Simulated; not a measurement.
# CrAu4: parallel and opposed starts

Wanted: the moments of CrAu4 and the energy of each order that was tried.

Program: an electronic-structure code. Level of theory: PBEsol; plane-wave spin-polarised DFT, collinear, default PAW files, self-consistent single point. Results are calculated unless marked as measured.

In doubt: couplings from runs with rigid moments are approximate, which bears on exchange couplings and what follows from them.

**1. The structure**

It takes space group I4/m (No. 87, tetragonal). Conventional cell: a = 6.486 Å, b = 6.486 Å, c = 4.076 Å, α = 90.00°, β = 90.00°, γ = 90.00°. Nearest to Cr lie 12 Au at 2.88 to 2.90 Å. Nearest to Au lie 9 Au at 2.86 to 2.95 Å and 3 Cr at 2.88 to 2.90 Å. Farther neighbours are not listed.

**2. Order 1, typed as ferro +**

A self-consistent run from these starting moments shows which magnetic state they lead to.

All moments start parallel, the simplest order.

Contents of input.yaml:

```yaml
crystal:
  lattice:
    - [-3.2432046951, 3.2432046951, 2.03815844]
    - [3.2432046951, -3.2432046951, 2.03815844]
    - [3.2432046951, 3.2432046951, -2.03815844]
  atoms:
    - { symbol: Cr, position: [0.0, 0.0, 0.0], spin: 2.5 }
    - { symbol: Au, position: [0.60242946, 0.2031955, 0.80562496] }
    - { symbol: Au, position: [0.39757054, 0.7968045, 0.19437504] }
    - { symbol: Au, position: [0.2031955, 0.39757054, 0.60076604] }
    - { symbol: Au, position: [0.7968045, 0.60242946, 0.39923396] }
magnetization:
  spin_polarized: true
kpoints:
  mp_grid: { grid: [14, 14, 14] }
hamiltonian:
  xc: pbesol
scf:
  occupations: { method: fermi_dirac, width: 0.15 }
  lower_state_search: "off"
checkpoint:
  write: ground.run
  compress: false
  write_wavefunctions: false
  write_every: 100000
```

On the command line:

```sh
dft run input.yaml --threads 4 --pin off --max-ram 8192MiB --backend cpu --events-out ev --progress --plain --runs-dir out
```

Numbers of over 12 decimals in the logs are rounded to 6 here.

The program printed:

```text
band count auto-derived: 57 (N_el = 90.0; filled up to band 45; 56 by the electrons, moments and atoms)
Engine: dft, aarch64-unknown-linux-gnu
Pseudopotentials: kind: paw
Pseudopotential: Cr, paw, valence charge 14, recommended cutoff 420 eV (normal), Cr.paw
Pseudopotential: Au, paw, valence charge 19, recommended cutoff 420 eV (normal), Au.paw
Functional definition: PBEsol
  exchange = pbesol_x
  correlation = pbesol_c
Crystal: 5 atoms, lattice volume = 85.752 Å³
Basis set: ecut = 420 eV, 1703 PW (Γ)
Bands: 57, of which v1, the nominal top of the filled ones, is band 45 counted from 1 (44 counted from 0)
Symmetry: 8 space group operations
Space group: I4/m (ITA 87), of the structure as read, at distance tolerance 4.4e-5 Å
Magnetic group: BNS 87.75 (UNI 735), of the structure as read, at distance tolerance 4.4e-5 Å
k-points: 376 of 2744
Non-local potential: Cr, projectors of the file, l = 0: 3, l = 1: 2, l = 2: 3, l = 3: 1
Non-local potential: Au, projectors of the file, l = 0: 3, l = 1: 2, l = 2: 2, l = 3: 1
PAW form: soft (Blöchl's): semilocal exchange-correlation on the pseudo side does not see the compensation charge
PAW frozen core: Cr, regenerated for the run's functional, and the local potential with it (the file was generated under x = pbe(κ = 0.804, μ = 0.219515), c = pbe(β = 0.066725))
PAW frozen core: Au, regenerated for the run's functional, and the local potential with it (the file was generated under x = pbe(κ = 0.804, μ = 0.219515), c = pbe(β = 0.066725))
PAW one-centre angular grid: Cr, 590 points (default); XC on 64 Gauss nodes
PAW one-centre angular grid: Au, 590 points (default); XC on 64 Gauss nodes
Initial density: superposition of atomic densities (chi_scale 0.1, normalization cell, long waves kept (reshape's long-wave potential 0.00 eV rms))
Starting moments: Σ|m| = 2.5 μB on 1 of 5 sites
Initial wavefunctions: pseudopotential atomic-orbital guess
Functional: x = pbesol(κ = 0.804, μ = 0.123457), c = pbesol(β = 0.046)
SCF iter   1: F=—  HF=-55385.064364 eV  |F-HF|=—  |Δ(HF+E_count)|=         —  Δρ=1.39e-1 (↑1.14e-1 ↓1.39e-1)  dr2=9.63e1  dr2_m=1.68e-1  M=2.571 μB ∫|m|=2.681 μB  β_m=0.30  ethr=3.10e-3  ⟨swp⟩=5.4  Hψ=132377  notcnv=0  defer=572
preconditioner: auto → Kerker (q_TF=auto, 2.750 Å⁻¹)  [metal: Δε(μ)=0.001 eV  Ē_g=8.561 eV  σ=0.150 eV  W_gap=0.00  n_scr=36 (ndim 8)  ℏωp=28.4 eV  f_vac=0.000  D(μ)=6.47/eV (n_scr^D=70)]
spin=Collinear: Kerker preconditioning applied to the charge; magnetization (m = ρ↑ − ρ↓) channel mixes plain (no charge-response kernel on spin).
SCF iter   2: F=—  HF=-55379.996057 eV  |F-HF|=—  |Δ(HF+E_count)|=    5.07e0  Δρ=1.04e-1 (↑1.04e-1 ↓5.24e-2)  dr2=2.00e1  dr2_m=6.21e-1  M=2.141 μB ∫|m|=2.204 μB  β_m=0.30  ethr=3.10e-3  ⟨swp⟩=3.0  Hψ=93287  notcnv=0  defer=1616
SCF iter   3: F=—  HF=-55377.709121 eV  |F-HF|=—  |Δ(HF+E_count)|=    2.29e0  Δρ=3.50e-2 (↑2.60e-2 ↓3.50e-2)  dr2=2.93e0  dr2_m=2.45e-1  M=2.958 μB ∫|m|=3.108 μB  β_m=1.00  ethr=3.10e-3  ⟨swp⟩=2.5  Hψ=79614  notcnv=0  defer=1249
SCF iter   4: F=—  HF=-55377.268242 eV  |F-HF|=—  |Δ(HF+E_count)|=   4.41e-1  Δρ=4.06e-2 (↑4.06e-2 ↓1.14e-2)  dr2=1.75e0  dr2_m=4.48e-1  M=3.569 μB ∫|m|=3.772 μB  β_m=1.00  ethr=3.10e-3  ⟨swp⟩=2.1  Hψ=74217  notcnv=0  defer=1400
SCF iter   5: F=—  HF=-55377.631625 eV  |F-HF|=—  |Δ(HF+E_count)|=   3.63e-1  Δρ=6.19e-2 (↑6.19e-2 ↓1.42e-2)  dr2=5.78e0  dr2_m=5.29e-1  M=2.904 μB ∫|m|=3.098 μB  β_m=0.30  ethr=1.94e-3  ⟨swp⟩=2.8  Hψ=80413  notcnv=0  defer=1495
SCF iter   6: F=—  HF=-55377.201033 eV  |F-HF|=—  |Δ(HF+E_count)|=   4.31e-1  Δρ=8.85e-3 (↑5.02e-3 ↓8.85e-3)  dr2=2.23e-1  dr2_m=4.96e-3  M=3.401 μB ∫|m|=3.605 μB  β_m=1.00  ethr=1.94e-3  ⟨swp⟩=2.2  Hψ=75758  notcnv=0  defer=1439
SCF iter   7: F=—  HF=-55377.240538 eV  |F-HF|=—  |Δ(HF+E_count)|=   3.95e-2  Δρ=1.12e-2 (↑1.12e-2 ↓4.23e-3)  dr2=7.68e-2  dr2_m=4.48e-2  M=3.607 μB ∫|m|=3.814 μB  β_m=1.00  ethr=2.47e-4  ⟨swp⟩=1.4  Hψ=47952  notcnv=0  defer=1424
SCF iter   8: F=—  HF=-55377.259687 eV  |F-HF|=—  |Δ(HF+E_count)|=   1.91e-2  Δρ=3.20e-3 (↑3.20e-3 ↓1.44e-3)  dr2=3.12e-2  dr2_m=1.28e-3  M=3.631 μB ∫|m|=3.840 μB  β_m=1.00  ethr=8.54e-5  ⟨swp⟩=2.0  Hψ=46056  notcnv=0  defer=1417
SCF iter   9: F=—  HF=-55377.288609 eV  |F-HF|=—  |Δ(HF+E_count)|=   2.89e-2  Δρ=1.65e-3 (↑1.65e-3 ↓4.38e-4)  dr2=5.17e-3  dr2_m=5.06e-4  M=3.644 μB ∫|m|=3.853 μB  β_m=0.30  ethr=3.47e-5  ⟨swp⟩=1.0  Hψ=41478  notcnv=0  defer=1417
Mixer restart at iter 9: flushing history
spin-set hold released at iteration 9 (site moments contracting): the magnetisation degrees of freedom join the quasi-Newton model from the next iteration; the mixer history was flushed
SCF iter  10: F=—  HF=-55377.306860 eV  |F-HF|=—  |Δ(HF+E_count)|=   1.83e-2  Δρ=9.31e-4 (↑9.31e-4 ↓6.10e-4)  dr2=7.09e-4  dr2_m=3.93e-4  M=3.649 μB ∫|m|=3.858 μB  β_m=0.65  ethr=5.74e-6  ⟨swp⟩=2.0  Hψ=47349  notcnv=0  defer=1416
SCF iter  11: F=—  HF=-55377.328314 eV  |F-HF|=—  |Δ(HF+E_count)|=   2.15e-2  Δρ=4.45e-3 (↑4.45e-3 ↓5.68e-4)  dr2=1.81e-2  dr2_m=4.58e-3  M=3.715 μB ∫|m|=3.922 μB  β_m=0.52  ethr=7.87e-7  ⟨swp⟩=2.3  Hψ=73775  notcnv=0  defer=1416
SCF iter  12: F=—  HF=-55377.326614 eV  |F-HF|=—  |Δ(HF+E_count)|=   1.70e-3  Δρ=7.06e-4 (↑7.06e-4 ↓6.73e-4)  dr2=3.91e-5  dr2_m=3.64e-4  M=3.691 μB ∫|m|=3.898 μB  β_m=0.76  ethr=7.87e-7  ⟨swp⟩=2.1  Hψ=73407  notcnv=0  defer=1416
SCF iter  13: F=—  HF=-55377.326755 eV  |F-HF|=—  |Δ(HF+E_count)|=   1.41e-4  Δρ=1.42e-4 (↑1.42e-4 ↓1.06e-4)  dr2=5.04e-6  dr2_m=1.12e-5  M=3.693 μB ∫|m|=3.900 μB  β_m=0.88  ethr=4.35e-8  ⟨swp⟩=2.0  Hψ=73364  notcnv=0  defer=1416
SCF iter  14: F=—  HF=-55377.326757 eV  |F-HF|=—  |Δ(HF+E_count)|=   2.27e-6  Δρ=3.16e-5 (↑3.16e-5 ↓1.07e-5)  dr2=1.45e-6  dr2_m=1.94e-7  M=3.693 μB ∫|m|=3.900 μB  β_m=0.84  ethr=5.61e-9  ⟨swp⟩=2.0  Hψ=71791  notcnv=0  defer=1416
iter 15 met the thresholds in force, and the SCF goes on: an eigenvalue changes by 0.64 meV, over its tolerance of 0.50 meV (output.eigenvalues, Limitations)
SCF iter  15: F=-55377.326757 eV  HF=-55377.326757 eV  |F-HF|=3.27e-8  |Δ(HF+E_count)|=   1.09e-7  Δρ=7.79e-6 (↑7.79e-6 ↓4.91e-6)  dr2=8.79e-8  dr2_m=1.37e-8  M=3.694 μB ∫|m|=3.901 μB  β_m=0.92  ethr=1.11e-10  ⟨swp⟩=1.1  Hψ=93186  notcnv=0
SCF iter  16: F=-55377.326757 eV  HF=-55377.326757 eV  |F-HF|=4.85e-9  |Δ(HF+E_count)|=   3.55e-9  Δρ=1.65e-6 (↑1.65e-6 ↓1.23e-6)  dr2=7.33e-9  dr2_m=3.01e-10  M=3.694 μB ∫|m|=3.901 μB  ethr=9.77e-11  ⟨swp⟩=1.0  Hψ=97661  notcnv=0
SCF 1 converged in 16 iterations: F = -55377.326757 eV  dr2 = 7.33e-9
  greatest PAW one-centre occupation: 1.001 electrons in one spin orbital (limit 2), on the Au atom at site 4 (counted from 0), in its partial waves of l = 0
SCF converged after 16 iterations
an eigenvalue changed by more than its tolerance at an iteration that met the thresholds in force, so the SCF went on 1 time: the last check found none over its tolerance
Magnetization: 3.6937 μB (46.8469 up, 43.1531 down)
Absolute magnetization: 3.9117 μB (∫|ρ↑−ρ↓|, with the PAW one-centre terms)
Spin contamination: 0.2325 ħ² per cell (⟨S²⟩ above its minimum at these occupations)
Per-site moments (μB) at R_I (Å): [(3.449969, 1.188537), (0.014599, 1.180335), (0.014599, 1.180335), (0.014599, 1.180335), (0.014599, 1.180335)]
Free energy (F): -55377.326757 eV
Harris-Foulkes:  -55377.326757 eV  (|F-HF|=4.85e-9)
Internal energy: -55377.120106 eV  (E = F + TS)
E sigma→0 (E₀):  -55377.223431 eV
Entropy (-TS):   -0.206651 eV (-41.330 meV/atom)
Fermi energy:    18.689717 eV
--- Per-component energies (eV) ---
  E_band       = -1121.400858
  E_kinetic    = 2756.281358
  E_local      = -8516.773882  (includes V_loc(G=0)·N_el)
  E_nonlocal   = 392.931472
  E_hartree    = 3607.756286
  E_xc         = -1042.631765
  E_vxc        = -1272.879401  (∫ρ·V_xc dr)
  E_paw        = -39432.315358  (= ΣΔE_a)
  E_vpaw       = -1696.474478  (= ΣTr[D̂ρ^β])
  E_aug_tail   = 0.006014  (compensation charges beyond the density's cutoff)
  E_ewald      = -13143.772147
  E_core_change = 1.397916  (= ΣΔE_core)
  E_smearing   = -0.206651  (= −TS)
  E_closure    = -0.000000  (closes the sum)
  Σ components = -55377.326757   (vs F -55377.326757, Δ=0.00e0)
```

Wall time 1.7 min (4 threads of Arm Neoverse V1, shared host); peak memory 2.1 GiB.

Site moment by atom:

```tsv
atom	site moment (μB)
Cr1	3.45
Au2	0.01
Au3	0.01
Au4	0.01
Au5	0.01
```

The run ends ferromagnetic, with moments up to 3.45 μB.

**3. Run 2 (antiferro q=(0,1/2,0) +−)**

Wavevectors q are in fractions of the reciprocal vectors of the first cell as typed.

Opposed moments come next; the k mesh has the same density, so that energies compare.

The cell is doubled to 10 atoms to hold this order.

input.yaml, the sections that differ from step 2:

```yaml
crystal:
  lattice:
    - [-3.2432046951, 3.2432046951, 2.03815844]
    - [6.4864093902, -6.4864093902, 4.07631688]
    - [3.2432046951, 3.2432046951, -2.03815844]
  atoms:
    - { symbol: Cr, position: [0.0, 0.0, 0.0], spin: 2.5 }
    - { symbol: Cr, position: [0.0, 0.5, 0.0], spin: -2.5 }
    - { symbol: Au, position: [0.60242946, 0.10159775, 0.80562496] }
    - { symbol: Au, position: [0.60242946, 0.60159775, 0.80562496] }
    - { symbol: Au, position: [0.39757054, 0.39840225, 0.19437504] }
    - { symbol: Au, position: [0.39757054, 0.89840225, 0.19437504] }
    - { symbol: Au, position: [0.2031955, 0.19878527, 0.60076604] }
    - { symbol: Au, position: [0.2031955, 0.69878527, 0.60076604] }
    - { symbol: Au, position: [0.7968045, 0.30121473, 0.39923396] }
    - { symbol: Au, position: [0.7968045, 0.80121473, 0.39923396] }
kpoints:
  mp_grid: { grid: [14, 7, 14] }
# magnetization, hamiltonian, scf, checkpoint: as in step 2
```

The program printed:

```text
band count auto-derived: 113 (N_el = 180.0; filled up to band 90; 111 by the electrons, moments and atoms)
[... 7 set-up lines as in the run before ...]
name one with --spill-dir DIR, on a local disk that has 1.85 GiB free on top of a fifth of its size, which is kept free (a 1 TiB disk: 206.65 GiB free)
with nothing else changed it takes a maximum of at least 8.34 GiB, with nothing to spare, and 9.18 GiB leaves up to a tenth: --max-ram 9.18GiB where that set the maximum, else more of the term that did, and with no share typed, where 9.18 GiB is over 0.88 of the host's memory or its container's limit, a share of 0.88 or more that holds the maximum too (--max-ram-frac F), where one does; The budget is ten elevenths of [...]
```

Elapsed: 2.4 s, on 4 threads; peak memory 0.32 GiB.

The input was rejected at the start.

**4. Order 3, typed as antiferro q=(1/2,1/2,1/2) +−**

The density is converged from the given moments; the state reached depends on that start.

The cell is doubled to 10 atoms to hold this order.

input.yaml, the sections that differ from step 3:

```yaml
crystal:
  lattice:
    - [-6.4864093902, 6.4864093902, 4.07631688]
    - [0.0, 0.0, 4.07631688]
    - [0.0, 6.4864093902, 0.0]
  atoms:
    - { symbol: Cr, position: [0.0, 0.0, 0.0], spin: 2.5 }
    - { symbol: Cr, position: [0.5, 0.0, 0.0], spin: -2.5 }
    - { symbol: Au, position: [0.7968045, 0.2031955, 0.80562496] }
    - { symbol: Au, position: [0.2968045, 0.2031955, 0.80562496] }
    - { symbol: Au, position: [0.7031955, 0.7968045, 0.19437504] }
    - { symbol: Au, position: [0.2031955, 0.7968045, 0.19437504] }
    - { symbol: Au, position: [0.60242946, 0.39757054, 0.60076604] }
    - { symbol: Au, position: [0.10242946, 0.39757054, 0.60076604] }
    - { symbol: Au, position: [0.89757054, 0.60242946, 0.39923396] }
    - { symbol: Au, position: [0.39757054, 0.60242946, 0.39923396] }
kpoints:
  mp_grid: { grid: [7, 14, 14] }
# magnetization, hamiltonian, scf, checkpoint: as in step 3
```

The program printed:

```text
[...]
Crystal: 10 atoms, lattice volume = 171.505 Å³
Basis set: ecut = 420 eV, 3369 PW (Γ)
Bands: 113, of which v1, the nominal top of the filled ones, is band 90 counted from 1 (89 counted from 0)
[... 1 set-up line as in the run before ...]
[...]
k-points: 204 of 1372
[...]
Starting moments: Σ|m| = 5 μB on 2 of 10 sites
[...]
Per-site moments (μB) at R_I (Å): [(3.501525, 1.188537), (-3.501525, 1.188537), (-0.028864, 1.180335), (0.028864, 1.180335), (0.028864, 1.180335), (-0.028864, 1.180335), (-0.028864, 1.180335), (0.028864, 1.180335), (0.028864, 1.180335), (-0.028864, 1.180335)]
Free energy (F): -110754.787690 eV
[...]
Internal energy: -110754.469085 eV  (E = F + TS)
E sigma→0 (E₀):  -110754.628388 eV
Entropy (-TS):   -0.318605 eV (-31.860 meV/atom)
Fermi energy:    18.784471 eV
[...]
[key lines of the parts left out:]
SCF converged after 17 iterations
Magnetization: 0.0000 μB (90.0000 up, 90.0000 down)
```

The job ended after 2.5 min (4 threads; peak memory 3.8 GiB).

Site moment by atom:

```tsv
atom	site moment (μB)
Cr1	3.50
Cr2	-3.50
Au3	-0.03
Au4	0.03
Au5	0.03
Au6	-0.03
Au7	-0.03
Au8	0.03
Au9	0.03
Au10	-0.03
```

The run ends antiferromagnetic, with moments up to 3.50 μB, 13.4 meV an atom below the first run in free energy.

**5. Order 4, typed as antiferro q=(0,0,1/2) +−**

This order needs a doubled cell of 10 atoms.

This run holds the same structure in another cell (a 10.038 → 5.019 Å, b 4.076 → 5.019 Å, c 6.486 → 10.038 Å, α 90.0 → 99.5°, β 49.7 → 99.5°, γ 66.0 → 132.1°).

input.yaml, the sections that differ from step 4:

```yaml
crystal:
  lattice:
    - [-3.2432046951, 3.2432046951, 2.03815844]
    - [3.2432046951, -3.2432046951, 2.03815844]
    - [6.4864093902, 6.4864093902, -4.07631688]
  atoms:
    - { symbol: Cr, position: [0.0, 0.0, 0.0], spin: 2.5 }
    - { symbol: Cr, position: [0.0, 0.0, 0.5], spin: -2.5 }
    - { symbol: Au, position: [0.60242946, 0.2031955, 0.40281248] }
    - { symbol: Au, position: [0.60242946, 0.2031955, 0.90281248] }
    - { symbol: Au, position: [0.39757054, 0.7968045, 0.09718752] }
    - { symbol: Au, position: [0.39757054, 0.7968045, 0.59718752] }
    - { symbol: Au, position: [0.2031955, 0.39757054, 0.30038302] }
    - { symbol: Au, position: [0.2031955, 0.39757054, 0.80038302] }
    - { symbol: Au, position: [0.7968045, 0.60242946, 0.19961698] }
    - { symbol: Au, position: [0.7968045, 0.60242946, 0.69961698] }
kpoints:
  mp_grid: { grid: [14, 14, 7] }
# magnetization, hamiltonian, scf, checkpoint: as in step 4
```

The program printed:

```text
[...]
Crystal: 10 atoms, lattice volume = 171.505 Å³
Basis set: ecut = 420 eV, 3383 PW (Γ)
Bands: 113, of which v1, the nominal top of the filled ones, is band 90 counted from 1 (89 counted from 0)
Symmetry: 4 space group operations
[...]
k-points: 372 of 1372
[...]
Starting moments: Σ|m| = 5 μB on 2 of 10 sites
[...]
Free energy (F): -110754.744245 eV
[...]
Internal energy: -110754.401296 eV  (E = F + TS)
E sigma→0 (E₀):  -110754.572770 eV
Entropy (-TS):   -0.342949 eV (-34.295 meV/atom)
Fermi energy:    18.764293 eV
[...]
[key lines of the parts left out:]
SCF converged after 17 iterations
Magnetization: 0.0000 μB (90.0000 up, 90.0000 down)
```

Run time: 3.7 min. Hardware: 4 threads; peak memory 6.2 GiB; 14 min of CPU time.

The run ends antiferromagnetic, with moments up to 3.49 μB, 9.07 meV an atom below the first run in free energy.

**6. The states side by side**

Lowest of the starts tried; no proof of the ground state. Ranking, by row:

```tsv
typed order	final state	order kept	energy over the lowest (meV an atom)	energy (meV a magnetic atom)	largest moment (μB)	net moment (μB a cell)	atoms
antiferro q=(1/2,1/2,1/2) +-	antiferromagnetic	yes	0	0	3.502	0	10
antiferro q=(0,0,1/2) +-	antiferromagnetic	yes	4.345	21.72	3.494	0	10
ferro +	ferromagnetic	yes	13.42	67.09	3.45	3.694	5
```

**7. Against a Heisenberg model**

Couplings from a run on the lowest state (rigid moments), the nearest shells, then any above a tenth of the largest J:

```tsv
pair	distance (Å)	mean J (meV)	range within the shell (meV)
Cr–Cr	4.08	9.18	0
Cr–Cr	5.02	-2.40	0
Cr–Cr	6.49	-0.0542	0
Cr–Cr	7.64	-0.748	0
Cr–Cr	7.66	-0.385	0
Cr–Cr	8.15	-1.44	0
Cr–Cr	9.17	-0.0160	0
Cr–Cr	10.04	0.194	0
```

With E = −Σ J e·e over ordered pairs, summed pair by pair out to 11.18 Å, the orders cost (meV a magnetic atom):

```tsv
typed order	self-consistent	from the couplings
antiferro q=(1/2,1/2,1/2) +-	0.0	0.0
antiferro q=(0,0,1/2) +-	21.7	14.7
ferro +	67.1	57.7
```

**8. What came out**

```yaml
lowest_state_found: antiferromagnetic (typed antiferro q=(1/2,1/2,1/2) +−)
largest_site_moment_in_that_state: 3.50 μB
net_moment_a_cell_in_that_state: 0 μB
next_state: antiferromagnetic, 21.7 meV a magnetic atom higher
```

What this shows: Of the runs that finished, the antiferromagnetic state from the start «antiferro q=(1/2,1/2,1/2) +−» lies lowest, with moments up to 3.50 μB, 22 meV a magnetic atom below the next, another antiferromagnetic state. The moments on Cr change by no more than 2 % between the orders, so they keep their size. The couplings rank the orders as the self-consistent runs do; the largest miss is 9.41 meV, on an order at 67.1 meV. Not in the ranking, since the run did not finish: «antiferro q=(0,1/2,0) +−». These are free energies at a smearing of 0.15 eV; extrapolated to zero width the step to the next state is 27.8 meV a magnetic atom.

To bear in mind: Only free energies at a smearing of 0.15 eV are compared; with states at the Fermi level the differences shift at zero width. Only 3 distinct collinear end states were compared; further patterns, canted and longer-period orders are not in the ranking. The cell is a computed entry of a database, at its computed volume; whether it is the phase that this substance takes at low temperature was not checked, so the results belong to this structure alone. The program's own search for lower states was off in the run that this rests on.

[Logs and program files are shortened in this print: banners, set-up blocks, solver, clock and traceback lines can be left out without a mark of their own.]

[Logs are printed without paths, hosts, clocks, repeated set-up lines and the standing remarks that a program may print on its own settings, such as how far it seeks lower states.]

[Hosts, paths, dates, database ids (printed as entryN), source tags and the programs' standing remarks are cut or masked in the printed files.]

[Where a cell is said to come from a database of computed structures, the database is the Materials Project.]
